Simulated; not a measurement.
# Al2O3 (R-3c): B_O, q = −2, part 2 of 2

How does the lattice of Al2O3 (R-3c) respond to B_O at charge −2, and which states lie at the filling edge? The model is a cell of 80 host atoms with 1 O taken out and 1 B put in.

Plane-wave PAW DFT, PBEsol; relaxation and single points of a defect supercell at fixed charge in a uniform background.

So far: The structure; Geometry, PBEsol.

## (3) Single point

Level of this step: plane-wave PAW DFT, PBEsol; single point of a charged defect supercell on the structure relaxed with PBEsol; PAW set soft_1.

Defect states can disperse in a cell of this size, so the energy is taken again at a 2×2×2 shifted mesh, on the relaxed structure. This run also reports how far each state near the gap is spread, and the spin density at the nuclei.

The sampling is now a 2×2×2 shifted mesh.

qm2_M1.point/input.yaml

```yaml
crystal:
  checkpoint: "../qm2_M1.relax.run"
  host: checkpoint
total_charge: -2
basis:
  ecutwfc: 420
  xc_grid: 2
hamiltonian:
  xc: pbesol
  pseudopotentials: { kind: paw, paw: { folder: soft_1 }, xc_functional: pbe }
kpoints:
  mp_grid: { grid: [2, 2, 2], shift: [0.5, 0.5, 0.5] }
magnetization:
  spin_polarized: true
  initial_magnetization: 1
  spin_locking: { lock_magnetization: hard }
scf:
  occupations: { method: fermi_dirac, width: 0.01 }
  max_iter: 60
output:
  forces: true
  eigenvalues: true
  charged_corrections:
    epsilon: [3.29, 3.29, 3.26]
    static_epsilon: [9.66, 9.66, 11.75]
    defect_position: [0.625, 0.277916, 0.472084]
  eigenstates: { localisation: true }
  populations: true
  efg: {}
checkpoint:
  read: "../qm2_M1.relax.run"
  write: "../qm2_M1.point.run"
  compress: false
  write_wavefunctions: false
  write_every: 100000
```

On the command line:

```sh
$ dft run input.yaml --threads 4 --pin off --max-ram 7536MiB --backend cpu --events-out ev --progress --plain --runs-dir out
```

Numbers of over 12 decimals in the logs are rounded to 6 here.

The program printed:

```text
[...]
Warning: the atoms were moved onto the symmetric positions of the space group found under crystal.symmetry.tolerance 1.0e-5 (fractional; [...]
Warning: checkpoint.read: the run can stay near the saved state's solution: 1 site(s) moved relative to the saved geometry (max |Δs| = 1.277e-6 fractional); [...]
crystal.checkpoint: the structure is that of <dir>, a `relax` run, at its step 7: its result, under pbesol at a charge of -2 e; 80 atoms read, 0 with a starting moment; crystal.structure_sha256 for this input is
[...]
Crystal: 80 atoms, lattice volume = 684.717 Å³
Basis set: ecut = 420 eV, 13355 PW (Γ), exchange–correlation on 144×144×144 points (8 copies of the dense FFT grid, shifted against one another)
Bands: 272, of which v1, the nominal top of the filled ones, is band 192 counted from 1 (191 counted from 0)
Symmetry: 2 space group operations
[...]
k-points: 3 of 8 (time reversal used)
[...]
Starting moments: Σ|m| = 1 μB on 80 of 80 sites; this step starts from the density that it was given
[...]
iter 1 solved again at ethr=3.35e-7 eV; its pass at ethr=3.10e-3 eV (dr2=1.28e-3 eV) is discarded
[...]
SCF iter   7: F=-43391.267804 eV  HF=-43391.267804 eV  |F-HF|=1.31e-10  |Δ(HF+E_count)|=   4.05e-9  Δρ=3.70e-7 (↑3.39e-7 ↓3.70e-7)  dr2=2.62e-9  dr2_m=6.79e-11  M=1.000 μB ∫|m|=1.077 μB  ethr=1.11e-11  ⟨swp⟩=3.0  Hψ=3272  notcnv=0
SCF 1 converged in 7 iterations: F = -43391.267804 eV  dr2 = 2.62e-9
[...]
SCF converged after 7 iterations
Stability checked in part: among states of this total moment the steps that led to this state did not find it unstable. No probe was made; neither looks for a lower state of another moment (fixed_total_moment; see scf.lower_state_search)
Magnetization: 1.0000 μB (192.0000 up, 191.0000 down)
Absolute magnetization: 1.0797 μB (∫|ρ↑−ρ↓|, with the PAW one-centre terms)
[...]
Per-site moments (μB) at R_I (Å): [(2.0211504680239524e-5, 0.760512), (0.00403709, 0.779789), (7.341080932784308e-5, 0.764803), [... 77 left out ...]
Free energy (F): -43391.267804 eV
[...]
Internal energy: -43391.267804 eV  (E = F + TS)
E sigma→0 (E₀):  -43391.267804 eV
Fermi energy:    12.263012 (↑ 12.858691, ↓ 12.132610) eV
[...]
--- Forces (eV/Å), atoms counted from 1 ---
  atom   1  Al    -0.00394225     0.00103084     0.00109184
  atom   2  Al    -0.02253596    -0.00642669    -0.00012182
  [... 13 atoms left out ...]
  atom  16  O      0.01465153     0.02996402     0.00624465
  [... 24 atoms left out ...]
  atom  41  Al     0.01683366     0.01630337     0.00012182
  [... 3 atoms left out ...]
  atom  45  O     -0.00594848    -0.00655172     0.00297954
  [... 3 atoms left out ...]
  atom  49  B     -0.01110803     0.01923967    -0.00000000
  [... 3 atoms left out ...]
  atom  53  Al     0.00574831    -0.01769242    -0.01581510
  atom  54  Al     0.01244793    -0.01382439     0.01581510
  [... 2 atoms left out ...]
  atom  57  O      0.00864820     0.00187568    -0.00297954
  atom  58  O     -0.02076245     0.00363573    -0.01155971
  [... 21 atoms left out ...]
  atom  80  O     -0.03327537     0.00229342    -0.00624465
  max |Σ_I F_I| component: 5.15e-7 eV/Å
--- PAW observables at the nuclei: V_zz in 10²¹ V/m², potentials from the cell's mean, atoms counted from 1 ---
  [... 2 lines on atoms farther from the defect left out ...]
  atom   2  Al V_zz =    -6.371160   η = 0.1892   by run symmetry: allowed
            electrostatic potential = -1233.289356 V   contact ρ = 10086.307058 e/Å³   contact ρ_s (e/Å³): all electrons -0.056035, valence -0.056840
  [... 26 lines on atoms farther from the defect left out ...]
  atom  16  O  V_zz =    +3.686307   η = 0.3752   by run symmetry: allowed
[...]
atom  41  Al V_zz =    -6.371160   η = 0.1892   by run symmetry: allowed
[...]
atom  45  O  V_zz =    -3.475441   η = 0.5184   by run symmetry: allowed
[...]
atom  49  B  V_zz =    +2.851692   η = 0.0068   by run symmetry: allowed
[...]
atom  53  Al V_zz =    -5.017635   η = 0.1260   by run symmetry: allowed
[...]
atom  54  Al V_zz =    -5.017635   η = 0.1260   by run symmetry: allowed
[...]
atom  57  O  V_zz =    -3.475441   η = 0.5184   by run symmetry: allowed
[...]
atom  58  O  V_zz =    -3.425216   η = 0.6475   by run symmetry: allowed
[...]
atom  80  O  V_zz =    +3.686307   η = 0.3752   by run symmetry: allowed
[...]
F Makov-Payne    = n/a  (the rows are of the electrons' constant alone; dft place-levels tells what screens the charge)
[...]
--- Band table (eV; the first three rows and the last of 6) ---
[...]
[... further k-points left out ...]
--- Löwdin populations: 80 sites ---
  site symbol       q [e]    m [muB]
     0     Al      1.7618     0.0003
     1     Al      1.8998     0.0203
  [... 13 atoms left out ...]
    15      O      6.8001     0.0047
  [... 24 atoms left out ...]
    40     Al      1.8998     0.0203
  [... 3 atoms left out ...]
    44      O      6.7720     0.0367
  [... 3 atoms left out ...]
    48      B      4.3260     0.6794
  [... 3 atoms left out ...]
    52     Al      1.8546     0.0374
    53     Al      1.8546     0.0374
  [... 2 atoms left out ...]
    56      O      6.7720     0.0367
    57      O      6.8009     0.0029
  [... 21 atoms left out ...]
    79      O      6.8001     0.0047
  spilling = 0.008068 (of n_electrons = 383.000000)
```

It took 1.8 min on 4 threads of Arm Neoverse V1, shared host; peak memory 3.9 GiB.

Under PBEsol at a 2×2×2 shifted mesh the largest force component on this structure is 0.03 eV/Å.

From eigenstates.tsv, first k-point; energies on the run's zero. The participation number counts the atoms that a state is spread over, of 80; bands count from 0.

```tsv
spin	band	energy (eV)	occupation	participation	largest share on	share
down	185	7.356	1.00	39.5	O18	0.06
down	186	7.400	1.00	26.8	O18	0.10
down	187	7.497	1.00	13.6	O16	0.17
down	188	7.789	1.00	11.1	B49	0.26
down	189	11.035	1.00	4.7	B49	0.42
down	190	11.480	1.00	4.5	B49	0.44
down	191	12.822	0.00	4.4	B49	0.46
down	192	13.999	0.00	77.2	B49	0.02
down	193	15.433	0.00	76.9	O38	0.02
down	194	16.327	0.00	61.5	Al12	0.03
down	195	16.441	0.00	60.7	Al11	0.03
up	186	7.389	1.00	30.6	O18	0.09
up	187	7.475	1.00	22.7	O16	0.12
up	188	7.590	1.00	19.8	B49	0.12
up	189	10.803	1.00	4.7	B49	0.43
up	190	11.242	1.00	4.4	B49	0.44
up	191	11.739	1.00	3.6	B49	0.51
up	192	13.974	0.00	77.3	O39	0.02
up	193	15.412	0.00	76.9	O38	0.02
up	194	16.314	0.00	61.9	Al12	0.03
up	195	16.398	0.00	59.0	O20	0.03
up	196	16.448	0.00	64.0	Al53	0.03
```

Under PBEsol at the first k-point of a 2×2×2 shifted mesh, the highest filled state is spin up, spread over 4 of 80 atoms, and the lowest empty one, 1.08 eV above it, is spin down, spread over 4 of 80 atoms.

Valence electrons by atom (Löwdin), nearest atoms first, with the excess over far atoms of the same element, which can also hold differences between inequivalent host sites (the log counts sites from 0):

```tsv
atom	distance from the centre (Å)	electrons	excess
B49	0.05	4.326	-
Al2	1.93	1.900	0.139
Al41	1.93	1.900	0.139
Al54	1.94	1.855	0.094
Al53	1.95	1.855	0.094
O16	2.69	6.800	0.017
O80	2.70	6.800	0.017
O57	2.77	6.772	-0.011
```

The largest moments in the atoms' spheres: B49 0.25, O45 0.03, O57 0.03, O46 0.01, O20 0.01, Al54 0.01 μB.

Isotropic hyperfine couplings from the contact spin densities (Fermi contact term with core polarisation, no dipolar part), the largest:

```tsv
atom	isotope	distance from the centre (Å)	contact spin density (e/Å³)	A (MHz)
Al54	27Al	1.94	0.793	137.0
Al53	27Al	1.95	0.793	137.0
O45	17O	2.78	0.676	-60.7
O57	17O	2.77	0.676	-60.7
Al12	27Al	4.68	0.141	24.4
Al61	27Al	4.69	0.141	24.4
O20	17O	2.95	0.216	-19.4
O46	17O	2.96	0.216	-19.4
Al2	27Al	1.93	-0.0560	-9.7
Al41	27Al	1.93	-0.0560	-9.7
```

From the caveats of place-levels on the PBEsol run of this state at a 2×2×2 shifted mesh, each cut to its opening words:

- charge −2 (1 μB): it parts from the run that its charge is read beside by 2 carriers, of which the mean alone is read, by its potential at epsilon [3.29, 3.29, 3.26], taken for [...]
- charge −2 (1 μB): its displacements don't fall off away from the defect: farther atoms stand 0.019 Å off the host's places

## (4) Outcome

```json
{"charge": "−2", "total moment": "1.00 μB, locked in the input", "energy gained in the first finished relaxation of this state as set up": "3.73 eV, from the randomly displaced start", "largest displacement from the ideal sites": "0.17 Å", "neighbours of B49": "Al 1.90, Al 1.90, Al 1.98, Al 1.98, O 2.73, O 2.73, O 2.79, O 2.79 Å", "correction by place-levels, image charge and alignment (PBEsol)": "0.92 eV", "move of B49 off its site": "0.05 Å", "highest filled state at the first k-point": "spin up, spread over 4 of 80 atoms", "lowest empty state at the first k-point": "1.08 eV above it, spin down, spread over 4 of 80 atoms", "largest contact hyperfine coupling": "137 MHz (27Al, Al54)"}
```

What this shows: At charge −2 the cell relaxes by 3.73 eV from its start (a figure that depends in part on that start) in its first finished relaxation; after the last one (PBEsol) atoms stand up to 0.17 Å from the ideal sites; at the first k-point the highest filled state is spread over 4 of 80 atoms and the lowest empty one lies 1.08 eV above it. place-levels (PBEsol) holds charge −2 at 1 μB, and puts (−1/−2) at 4.98 eV above the valence top, with a gap of 6.04 eV. The energy fell by 3.728 eV from the randomly displaced start; against the sites as typed, O18 ends farthest off, by 0.17 Å, once the mean shift is taken out. Against a neutral run at the same places, place-levels reads the difference in charge as narrow (1.16 Å where it is widest against the cell, wide from 1.36 Å); the carrier so read can be that of either run. Limits: PBEsol makes the gap too small and tends to spread out bound carriers.

[Logs are printed without paths, hosts, clocks, repeated set-up lines and the standing remarks that a program may print on its own settings, such as how far it seeks lower states.]

[Hosts, paths, dates, database ids (printed as entryN), source tags and the programs' standing remarks are cut or masked in the printed files.]

[A defect's name tells the site on which it was built; relaxed atoms can leave that site.]

[For some hosts the program warned that the k-mesh of the response run may be too coarse for force constants and the static dielectric constant; such warnings are not shown here.]
